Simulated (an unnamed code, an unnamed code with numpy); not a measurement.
# ZnO (zincite): band edges against volume, part 2 of 2

How does the volume move the gap of ZnO (zincite)?

unnamed code; DFT PBE, scalar-relativistic, plane waves, PAW.

So far, gap on the ground-state mesh (eV): step 2 (run at the given cell) 0.804; step 5 (curvature at the band edges, V/V0 1.06) 0.709; step 8 (effective masses, V/V0 1.03) 0.752; step 11 (curvature at the band edges, V/V0 0.97) 0.838.

## Step 12: Another volume, V/V0 0.94

The cell differs from the one that the last finished run ended in (a 3.209 → 3.183 Å, b 3.209 → 3.183 Å, c 5.177 → 5.099 Å).

Input file input.yaml:

```yaml
crystal:
  lattice:
    - [3.1829768255, 0.0, 0.0]
    - [-1.5914884127, 2.7565387905, 0.0]
    - [0.0, 0.0, 5.0994402224]
  atoms:
    - { symbol: Zn, position: [0.3333333333, 0.6666666667, 0.4989844644] }
    - { symbol: Zn, position: [0.6666666667, 0.3333333333, -0.0010155356] }
    - { symbol: O, position: [0.6666666667, 0.3333333333, 0.3800255356] }
    - { symbol: O, position: [0.3333333333, 0.6666666667, 0.8800255356] }
kpoints:
  mp_grid: { grid: [9, 9, 6] }
hamiltonian:
  xc: pbe
scf:
  occupations: { method: gaussian, width: 0.02 }
output:
  forces: true
  stress: true
  eigenvalues: true
relax:
  adjacent_minimum: "off"
  f_tol: 0.001
  max_steps: 60
  cell: { stress_tol: 0.02, fix: [volume] }
```

Launch:

```console
$ dft run input.yaml --threads 4 --pin off --max-ram 8192MiB --backend cpu --events-out ev --progress --plain --runs-dir out
```

It took 11 s on 4 threads of Arm Neoverse V1, shared host; peak memory 0.4 GiB.

Step by step:

```csv
step,energy less that of the first step (eV),largest force component (eV/Å),pressure (GPa),volume (Å³)
1,0.0000,0.0054,15.51,44.74
2,-0.0002,0.0040,15.51,44.74
3,-0.0003,0.0120,15.52,44.74
4,-0.0003,0.0061,15.52,44.74
5,-0.0003,0.0001,15.52,44.74
6*,-0.0004,0.0004,15.52,44.74
7,-0.0004,0.0000,15.52,44.74
8*,-0.0004,0.0000,15.52,44.74
```

Relaxation steps marked * repeat the geometry before them on a plane-wave basis chosen anew for their cell, so energy and pressure can jump there.

Forces are held to the 12 operations that the run works with; a distortion that breaks them can't arise in this run.

```csv
"conventional cell, symmetrised",before,after,change
a (Å),3.183,3.176,-0.2 %
b (Å),3.183,3.176,-0.2 %
c (Å),5.099,5.123,+0.5 %
volume (Å³/atom),11.19,11.19,-0.0 %
```

## Step 13: Bands over the whole zone, V/V0 0.94

Input file input.yaml:

```yaml
crystal:
  lattice:
    - [3.1756900178, 0.0, 0.0]
    - [-1.5878450089, 2.7502282299, 0.0]
    - [0.0, 0.0, 5.1228690026]
  atoms:
    - { symbol: Zn, position: [0.3333333333, 0.6666666667, 0.4999495066] }
    - { symbol: Zn, position: [0.6666666667, 0.3333333333, -5.04934e-05] }
    - { symbol: O, position: [0.6666666667, 0.3333333333, 0.3790604934] }
    - { symbol: O, position: [0.3333333333, 0.6666666667, 0.8790604934] }
kpoints:
  mp_grid: { grid: [9, 9, 6] }
  band_path:
    path:
      - [[0.0, 0.0, 0.0], [0.5, 0.0, 0.0], [0.33333333, 0.33333333, 0.0], [0.0, 0.0, 0.0], [0.0, 0.0, 0.5], [0.5, 0.0, 0.5], [0.33333333, 0.33333333, 0.5], [0.0, 0.0, 0.5]]
      - [[0.5, 0.0, 0.5], [0.5, 0.0, 0.0]]
      - [[0.33333333, 0.33333333, 0.5], [0.33333333, 0.33333333, 0.0]]
    npoints: 8
hamiltonian:
  xc: pbe
scf:
  occupations: { method: gaussian, width: 0.01 }
  n_extra_bands: 10
output:
  eigenvalues: true
  boltztrap: { nscf_kmesh: [18, 18, 8] }
checkpoint:
  read: start.run
  write: ck
  compress: false
  write_wavefunctions: false
  write_every: 100000
```

It took 6.5 s on 4 threads; peak memory 0.38 GiB; 25 s of CPU time.

Electronic bands along the path, in eV, zero at the Fermi level of the run; v1 is the highest filled band, c1 the lowest empty one:

| point | v4 | v3 | v2 | v1 | c1 | c2 |
| --- | --- | --- | --- | --- | --- | --- |
| Γ | -1.31 | -0.55 | -0.44 | -0.44 | 0.44 | 5.03 |
| halfway | -2.18 | -2.07 | -1.01 | -0.87 | 2.95 | 6.92 |
| M | -3.45 | -2.91 | -1.83 | -1.36 | 5.61 | 6.51 |
| halfway | -3.85 | -2.99 | -2.11 | -1.74 | 6.34 | 7.15 |
| K | -4.06 | -2.50 | -2.50 | -2.32 | 7.22 | 7.64 |
| halfway | -2.81 | -2.25 | -1.15 | -1.13 | 3.54 | 7.27 |
| Γ | -1.31 | -0.55 | -0.44 | -0.44 | 0.44 | 5.03 |
| halfway | -1.18 | -1.18 | -0.57 | -0.57 | 1.58 | 4.48 |
| A | -0.87 | -0.87 | -0.87 | -0.87 | 3.16 | 3.16 |
| halfway | -1.88 | -1.88 | -1.45 | -1.45 | 4.49 | 4.49 |
| L | -2.08 | -2.08 | -1.94 | -1.94 | 5.38 | 5.38 |
| halfway | -2.73 | -2.73 | -1.85 | -1.85 | 6.18 | 6.18 |
| H | -3.32 | -3.32 | -1.82 | -1.82 | 7.66 | 7.66 |
| halfway | -1.98 | -1.98 | -1.74 | -1.74 | 4.89 | 4.89 |
| A | -0.87 | -0.87 | -0.87 | -0.87 | 3.16 | 3.16 |
| jump to L | -2.08 | -2.08 | -1.94 | -1.94 | 5.38 | 5.38 |
| halfway | -2.85 | -2.65 | -1.69 | -1.57 | 5.22 | 6.16 |
| M | -3.45 | -2.91 | -1.83 | -1.36 | 5.61 | 6.51 |
| jump to H | -3.32 | -3.32 | -1.82 | -1.82 | 7.66 | 7.66 |
| halfway | -4.04 | -2.62 | -2.16 | -2.16 | 7.39 | 7.71 |
| K | -4.06 | -2.50 | -2.50 | -2.32 | 7.22 | 7.64 |

The path shows a direct gap of 0.88 eV (valence top at Γ, conduction bottom at Γ).

## Step 14: Effective masses, V/V0 0.94

input.yaml, the sections that differ from step 13:

```yaml
kpoints:
  mp_grid: { grid: [9, 9, 6] }
output:
  eigenvalues: true
  eigenstates:
    kpoints:
      - [0.0, 0.0, 0.0]
      - [0.004043414, -0.002021707, 0.0]
      - [0.0, 0.003501699, 0.0]
      - [0.0, 0.0, 0.006522639]
      - [0.002859126, 0.001046513, 0.0]
      - [0.002859126, -0.003905638, 0.0]
      - [0.002859126, -0.001429563, 0.004612203]
      - [0.002859126, -0.001429563, -0.004612203]
      [... 98 more points cut here ...]
# crystal, hamiltonian, scf, checkpoint: as in step 13
```

Elapsed: 4 s, on 4 threads; peak memory 0.38 GiB; 15 s of CPU time.

Principal masses from central differences at 0.008 and 0.03 1/Å; none where several bands meet, where no mass tensor could be fitted or where the gap at the point is too small for a parabola. Band extrema:

```
      band  point  k1  k2  k3  valleys in the zone  degeneracy  E - E_VBM (eV)  direct gap there (eV)  m1 (m_e)  m2 (m_e)  m3 (m_e)  DOS mass of one valley (m_e)  conductivity mass (m_e)  non-parabolicity (1/eV)
conduction      Γ   0   0   0                    1           1          0.8819                 0.8819     0.162     0.162     0.164                         0.163                    0.163                        -
   valence      Γ   0   0   0                    1           2               0                 0.8819         -         -         -                             -                        -                        -
```

At V/V0 = 0.94 the gap is 0.88 eV, from Γ to Γ, against 0.84 eV (Γ to Γ) at 0.97.

## Step 15: Another volume, V/V0 0.9

The cell differs from the one that the last finished run ended in (a 3.176 → 3.137 Å, b 3.176 → 3.137 Å, c 5.123 → 5.026 Å).

Input file input.yaml:

```yaml
crystal:
  lattice:
    - [3.1371722293, 0.0, 0.0]
    - [-1.5685861146, 2.7168708466, 0.0]
    - [0.0, 0.0, 5.0260567788]
  atoms:
    - { symbol: Zn, position: [0.3333333333, 0.6666666667, 0.4989844644] }
    - { symbol: Zn, position: [0.6666666667, 0.3333333333, -0.0010155356] }
    - { symbol: O, position: [0.6666666667, 0.3333333333, 0.3800255356] }
    - { symbol: O, position: [0.3333333333, 0.6666666667, 0.8800255356] }
kpoints:
  mp_grid: { grid: [9, 9, 6] }
hamiltonian:
  xc: pbe
scf:
  occupations: { method: gaussian, width: 0.02 }
output:
  forces: true
  stress: true
  eigenvalues: true
relax:
  adjacent_minimum: "off"
  f_tol: 0.001
  max_steps: 60
  cell: { stress_tol: 0.02, fix: [volume] }
```

Wall time 11 s (4 threads); peak memory 0.4 GiB; 41 s of CPU time.

## Step 16: Bands over the whole zone, V/V0 0.9

Input file input.yaml:

```yaml
crystal:
  lattice:
    - [3.1301435808, 0.0, 0.0]
    - [-1.5650717904, 2.7107838585, 0.0]
    - [0.0, 0.0, 5.0486538564]
  atoms:
    - { symbol: Zn, position: [0.3333333333, 0.6666666667, 0.4999540227] }
    - { symbol: Zn, position: [0.6666666667, 0.3333333333, -4.59773e-05] }
    - { symbol: O, position: [0.6666666667, 0.3333333333, 0.3790559773] }
    - { symbol: O, position: [0.3333333333, 0.6666666667, 0.8790559773] }
kpoints:
  mp_grid: { grid: [9, 9, 6] }
  band_path:
    path:
      - [[0.0, 0.0, 0.0], [0.5, 0.0, 0.0], [0.33333333, 0.33333333, 0.0], [0.0, 0.0, 0.0], [0.0, 0.0, 0.5], [0.5, 0.0, 0.5], [0.33333333, 0.33333333, 0.5], [0.0, 0.0, 0.5]]
      - [[0.5, 0.0, 0.5], [0.5, 0.0, 0.0]]
      - [[0.33333333, 0.33333333, 0.5], [0.33333333, 0.33333333, 0.0]]
    npoints: 8
hamiltonian:
  xc: pbe
scf:
  occupations: { method: gaussian, width: 0.01 }
  n_extra_bands: 10
output:
  eigenvalues: true
  boltztrap: { nscf_kmesh: [18, 18, 8] }
checkpoint:
  read: start.run
  write: ck
  compress: false
  write_wavefunctions: false
  write_every: 100000
```

It took 6.4 s on 4 threads; peak memory 0.38 GiB.

The electronic bands at the labelled points (eV, zero at the Fermi level of the run; v1 is the highest filled band, c1 the lowest empty one):

```
    point     v4     v3     v2     v1    c1    c2
        Γ  -1.39  -0.60  -0.47  -0.47  0.47  5.16
  halfway  -2.23  -2.19  -1.08  -0.93  3.00  7.11
        M  -3.61  -3.09  -1.94  -1.45  5.77  6.53
  halfway  -4.04  -3.14  -2.24  -1.84  6.52  7.21
        K  -4.15  -2.64  -2.64  -2.46  7.17  7.87
  halfway  -2.91  -2.35  -1.22  -1.21  3.62  7.43
        Γ  -1.39  -0.60  -0.47  -0.47  0.47  5.16
  halfway  -1.25  -1.25  -0.60  -0.60  1.61  4.58
        A  -0.93  -0.93  -0.93  -0.93  3.23  3.23
  halfway  -1.99  -1.99  -1.54  -1.54  4.57  4.57
        L  -2.21  -2.21  -2.05  -2.05  5.41  5.41
  halfway  -2.88  -2.88  -1.96  -1.96  6.23  6.23
        H  -3.49  -3.49  -1.94  -1.94  7.69  7.69
  halfway  -2.10  -2.10  -1.85  -1.85  4.97  4.97
        A  -0.93  -0.93  -0.93  -0.93  3.23  3.23
jump to L  -2.21  -2.21  -2.05  -2.05  5.41  5.41
  halfway  -2.99  -2.81  -1.79  -1.67  5.29  6.18
        M  -3.61  -3.09  -1.94  -1.45  5.77  6.53
jump to H  -3.49  -3.49  -1.94  -1.94  7.69  7.69
  halfway  -4.21  -2.77  -2.29  -2.29  7.36  7.88
        K  -4.15  -2.64  -2.64  -2.46  7.17  7.87
```

On this path the gap is direct, 0.94 eV, with the valence top at Γ and the conduction bottom at Γ.

## Step 17: Curvature at the band edges, V/V0 0.9

input.yaml, the sections that differ from step 16:

```yaml
kpoints:
  mp_grid: { grid: [9, 9, 6] }
output:
  eigenvalues: true
  eigenstates:
    kpoints:
      - [0.0, 0.0, 0.0]
      - [0.003985423, -0.001992711, 0.0]
      - [0.0, 0.003451477, 0.0]
      - [0.0, 0.0, 0.006428146]
      - [0.002818119, 0.001031503, 0.0]
      - [0.002818119, -0.003849623, 0.0]
      - [0.002818119, -0.00140906, 0.004545385]
      - [0.002818119, -0.00140906, -0.004545385]
      [... 98 more points cut here ...]
# crystal, hamiltonian, scf, checkpoint: as in step 16
```

It took 3.8 s on 4 threads; peak memory 0.38 GiB.

Principal masses from central differences at 0.008 and 0.03 1/Å; none where several bands meet, where no mass tensor could be fitted or where the gap at the point is too small for a parabola. Band extrema:

```
      band  point  k1  k2  k3  valleys in the zone  degeneracy  E - E_VBM (eV)  direct gap there (eV)  m1 (m_e)  m2 (m_e)  m3 (m_e)  DOS mass of one valley (m_e)  conductivity mass (m_e)  non-parabolicity (1/eV)
conduction      Γ   0   0   0                    1           1          0.9415                 0.9415     0.171     0.171     0.173                         0.171                    0.171                        -
   valence      Γ   0   0   0                    1           2               0                 0.9415         -         -         -                             -                        -                        -
```

At V/V0 = 0.9 the gap is 0.94 eV, from Γ to Γ, against 0.88 eV (Γ to Γ) at 0.94.

## Step 18: Another volume, V/V0 0.85

The cell differs from the one that the last finished run ended in (a 3.130 → 3.078 Å, b 3.130 → 3.078 Å, c 5.049 → 4.931 Å).

Input file input.yaml:

```yaml
crystal:
  lattice:
    - [3.0779661121, 0.0, 0.0]
    - [-1.538983056, 2.6655968451, 0.0]
    - [0.0, 0.0, 4.9312027877]
  atoms:
    - { symbol: Zn, position: [0.3333333333, 0.6666666667, 0.4989844644] }
    - { symbol: Zn, position: [0.6666666667, 0.3333333333, -0.0010155356] }
    - { symbol: O, position: [0.6666666667, 0.3333333333, 0.3800255356] }
    - { symbol: O, position: [0.3333333333, 0.6666666667, 0.8800255356] }
kpoints:
  mp_grid: { grid: [9, 9, 6] }
hamiltonian:
  xc: pbe
scf:
  occupations: { method: gaussian, width: 0.02 }
output:
  forces: true
  stress: true
  eigenvalues: true
relax:
  adjacent_minimum: "off"
  f_tol: 0.001
  max_steps: 60
  cell: { stress_tol: 0.02, fix: [volume] }
```

Elapsed: 11 s, on 4 threads; peak memory 0.4 GiB; 40 s of CPU time.

## Step 19: Band mesh and path, V/V0 0.85

Input file input.yaml:

```yaml
crystal:
  lattice:
    - [3.0704733389, 0.0, 0.0]
    - [-1.5352366694, 2.6591079131, 0.0]
    - [0.0, 0.0, 4.9552990506]
  atoms:
    - { symbol: Zn, position: [0.3333333333, 0.6666666667, 0.5000855691] }
    - { symbol: Zn, position: [0.6666666667, 0.3333333333, 8.55691e-05] }
    - { symbol: O, position: [0.6666666667, 0.3333333333, 0.3789244309] }
    - { symbol: O, position: [0.3333333333, 0.6666666667, 0.8789244309] }
kpoints:
  mp_grid: { grid: [9, 9, 6] }
  band_path:
    path:
      - [[0.0, 0.0, 0.0], [0.5, 0.0, 0.0], [0.33333333, 0.33333333, 0.0], [0.0, 0.0, 0.0], [0.0, 0.0, 0.5], [0.5, 0.0, 0.5], [0.33333333, 0.33333333, 0.5], [0.0, 0.0, 0.5]]
      - [[0.5, 0.0, 0.5], [0.5, 0.0, 0.0]]
      - [[0.33333333, 0.33333333, 0.5], [0.33333333, 0.33333333, 0.0]]
    npoints: 8
hamiltonian:
  xc: pbe
scf:
  occupations: { method: gaussian, width: 0.01 }
  n_extra_bands: 10
output:
  eigenvalues: true
  boltztrap: { nscf_kmesh: [18, 18, 8] }
checkpoint:
  read: start.run
  write: ck
  compress: false
  write_wavefunctions: false
  write_every: 100000
```

The job ended after 6.3 s (4 threads; peak memory 0.37 GiB; 24 s of CPU time).

## Step 20: Effective masses, V/V0 0.85

input.yaml, the sections that differ from step 19:

```yaml
kpoints:
  mp_grid: { grid: [9, 9, 6] }
output:
  eigenvalues: true
  eigenstates:
    kpoints:
      - [0.0, 0.0, 0.0]
      - [0.003909448, -0.001954724, 0.0]
      - [0.0, 0.003385681, 0.0]
      - [0.0, 0.0, 0.006309283]
      - [0.002764397, 0.00101184, 0.0]
      - [0.002764397, -0.003776237, 0.0]
      - [0.002764397, -0.001382199, 0.004461337]
      - [0.002764397, -0.001382199, -0.004461337]
      [... 98 more points cut here ...]
# crystal, hamiltonian, scf, checkpoint: as in step 19
```

Elapsed: 3.8 s, on 4 threads; peak memory 0.37 GiB; 14 s of CPU time.

At V/V0 = 0.85 the gap is 1.02 eV, from Γ to Γ, against 0.94 eV (Γ to Γ) at 0.9.

## Step 21: The series

This step: DFT PBE, scalar-relativistic, plane waves, PAW (unnamed code with numpy post-processing).

Series, by row:

| V/V0 | pressure (GPa) | gap (eV) | VBM | CBM | electron conductivity mass (m_e) | hole conductivity mass (m_e) |
| --- | --- | --- | --- | --- | --- | --- |
| 1.06 | -2.82 | 0.7093 | Γ | Γ | 0.13 | 2.17 |
| 1.03 | 0.74 | 0.7523 | Γ | Γ | 0.137 | 2.1 |
| 0.97 | 9.79 | 0.8379 | Γ | Γ | 0.153 | 1.96 |
| 0.94 | 15.52 | 0.8819 | Γ | Γ | 0.163 | 1.9 |
| 0.9 | 24.74 | 0.9415 | Γ | Γ | 0.171 | 1.83 |
| 0.85 | 39.51 | 1.016 | Γ | Γ | 0.186 | 1.74 |

The gap by pressure:

```csv
pressure (GPa),gap (eV)
-2.8,0.709
0.7,0.752
9.8,0.838
15.5,0.882
24.7,0.942
39.5,1.02
```

## Step 22: What came out

```json
{
 "V/V0, first and last": "1.06 and 0.85",
 "pressure (GPa), first and last": "-2.82 and 39.51",
 "gap (eV), first and last": "0.7093 and 1.016",
 "electron conductivity mass (m_e), first and last": "0.13 and 0.186",
 "hole conductivity mass (m_e), first and last": "2.17 and 1.74"
}
```

**Reading.** A parabola through the 4 points from -2.8 to 15.5 GPa with the conduction minimum at Γ gives a gap of 0.74 eV and a slope of 11 meV/GPa at zero pressure. The gap opens with pressure over the whole range. A real crystal may change phase within this range. Semilocal functionals usually give gaps that are too small, and light masses that are too light along with them. Heavy hole masses rest on level differences of a few meV, which the changing plane-wave count disturbs at this cutoff; they can be off by a quarter.

[Launcher and loader lines and one remark on files are left out of these logs.]

[Logs are printed without paths, hosts, clocks, repeated set-up lines and the standing remarks that a program may print on its own settings, such as how far it seeks lower states.]

[Hosts, paths, dates, database ids (printed as entryN), source tags and the programs' standing remarks are cut or masked in the printed files.]
